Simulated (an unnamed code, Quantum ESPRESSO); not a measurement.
# SmZn (Pm-3m): faulty phonon inputs

Aim: a sound run on SmZn (Pm-3m), then inputs with one fault each.

Main program and level: Quantum ESPRESSO 7.5; DFT PBEsol, scalar-relativistic, plane waves, PseudoDojo norm-conserving, 4f in core pseudopotentials.

Report form: the programs' logs are mostly left out.

## (1) The structure

It takes space group Pm-3m (No. 221, cubic). The conventional cell has a = 3.570 Å, b = 3.570 Å, c = 3.570 Å, α = 90.00°, β = 90.00°, γ = 90.00°. Nearest to Sm lie 8 Zn at 3.09 Å. Zn has 8 Sm at 3.09 Å nearest. Farther neighbours are not listed.

## (2) Ground state

Perturbation theory inherits every error of the wavefunctions, so the threshold is set near the limit of the arithmetic. Occupations are smeared.

Input file scf.in:

```
 &control
    calculation='scf',
    prefix='x',
    outdir='./tmp',
    pseudo_dir='./pseudo',
    tprnfor=.true.,
    tstress=.true.,
 /
 &system
    ibrav=1,
    celldm(1)=6.74629304,
    nat=2,
    ntyp=2,
    ecutwfc=76.0,
    input_dft='pbesol',
    occupations='smearing',
    smearing='mv',
    degauss=0.02,
 /
 &electrons
    conv_thr=1.0d-12,
    mixing_beta=0.7,
    electron_maxstep=100,
 /
ATOMIC_SPECIES
 Sm    150.3600  Sm.upf
 Zn     65.3800  Zn.upf
ATOMIC_POSITIONS crystal
 Sm     0.000000000   0.000000000   0.000000000
 Zn     0.500000000   0.500000000   0.500000000
K_POINTS automatic
 8 8 8 0 0 0
```

On the command line:

```sh
$ OMP_NUM_THREADS=1 mpirun -n 4 pw.x -nk 4 -in scf.in > scf.out
```

Elapsed: 21 s, on 4 MPI ranks of Intel Xeon Platinum 8175M at 2.50GHz (Skylake/Cascade Lake), shared host.

Read from the output:

- volume per atom: 22.75 Å³
- pressure: -0.2220 GPa
- gap on the k-mesh: 0 eV

The cell stands at -0.22 GPa, close enough for stiff modes, while soft ones can move.

## (3) Zone-centre response

At q = 0 one unit cell holds all displacements; symmetry groups them into irreducible representations that are solved one by one. With smeared occupations no response to a homogeneous field can be asked.

Input file ph.in:

```
phonons
 &inputph
    prefix='x',
    outdir='./tmp',
    fildyn='g.dyn',
    tr2_ph=1.0d-18,
    alpha_mix(1)=0.4,
    nmix_ph=8,
 /
0.000000000 0.000000000 0.000000000
```

On the command line:

```sh
$ OMP_NUM_THREADS=1 mpirun -n 4 ph.x -nk 4 -in ph.in > ph.out
```

The job ended after 5.2 min (4 MPI ranks).

Numbers from this step:

| Item | Value |
| --- | --- |
| largest acoustic frequency at the zone centre before the sum rule | -22.54 cm⁻¹ |
| highest optical zone-centre mode (no LO-TO term) | 128.0 cm⁻¹ |
| lowest optical zone-centre mode | 128.0 cm⁻¹ |

The acoustic modes at Γ come out as far as 22.5 cm⁻¹ from zero, where they should vanish, a sizeable error of basis and grid or of the response kernel of this functional.

## (4) Self-consistent run for the response: a misspelt card

A fault is put into the input on purpose.

Changes to scf.in since step 2:

```diff
@@ -20,5 +20,5 @@
  &electrons
-    conv_thr=1.0d-12,
+    conv_thr=1.0d-10,
     mixing_beta=0.7,
-    electron_maxstep=100,
+    electron_maxstep=60,
  /
@@ -27,3 +27,3 @@
  Zn     65.3800  Zn.upf
-ATOMIC_POSITIONS crystal
+ATOMIC_POSITION crystal
  Sm     0.000000000   0.000000000   0.000000000
```

On the command line:

```sh
$ OMP_NUM_THREADS=1 mpirun -n 4 pw.x -nk 4 -in scf.in > scf.out
```

Wall time 0.98 s (4 MPI ranks).

The program refused the input: “Error in routine pos_iosys (1): atomic position info missing”.

The fault: a misspelt card.

Card names are matched letter by letter.

## (5) Linear response at Γ: a prefix that no ground state has

It starts from a fresh copy of the ground state of step 2.

Input file ph.in:

```
phonons
 &inputph
    prefix='y',
    outdir='./tmp',
    fildyn='b.dyn',
    tr2_ph=1.0d-18,
    alpha_mix(1)=0.4,
    nmix_ph=8,
 /
0.000000000 0.000000000 0.000000000
```

On the command line:

```sh
$ OMP_NUM_THREADS=1 mpirun -n 4 ph.x -nk 4 -in ph.in > ph.out
```

Wall time 0.81 s (4 MPI ranks).

The program refused the input: “Error in routine read_xml_file (1): fatal error reading xml file”.

The fault: a prefix that no ground state has.

prefix and outdir have to be those of the pw.x run.

## (6) Summary of results

| Quantity | Value |
| --- | --- |
| A misspelt card (pw.x) | refused: Error in routine pos_iosys (1): atomic position info missing |
| A prefix that no ground state has (ph.x) | refused: Error in routine read_xml_file (1): fatal error reading xml file |

An error message ends the chain for a misspelt card and a prefix that no ground state has.

[Host names and launcher messages were left out of these logs when they were recorded.]

[Logs are printed without paths, hosts, clocks, repeated set-up lines and the standing remarks that a program may print on its own settings, such as how far it seeks lower states.]

[Hosts, paths, dates, database ids (printed as entryN), source tags and the programs' standing remarks are cut or masked in the printed files.]
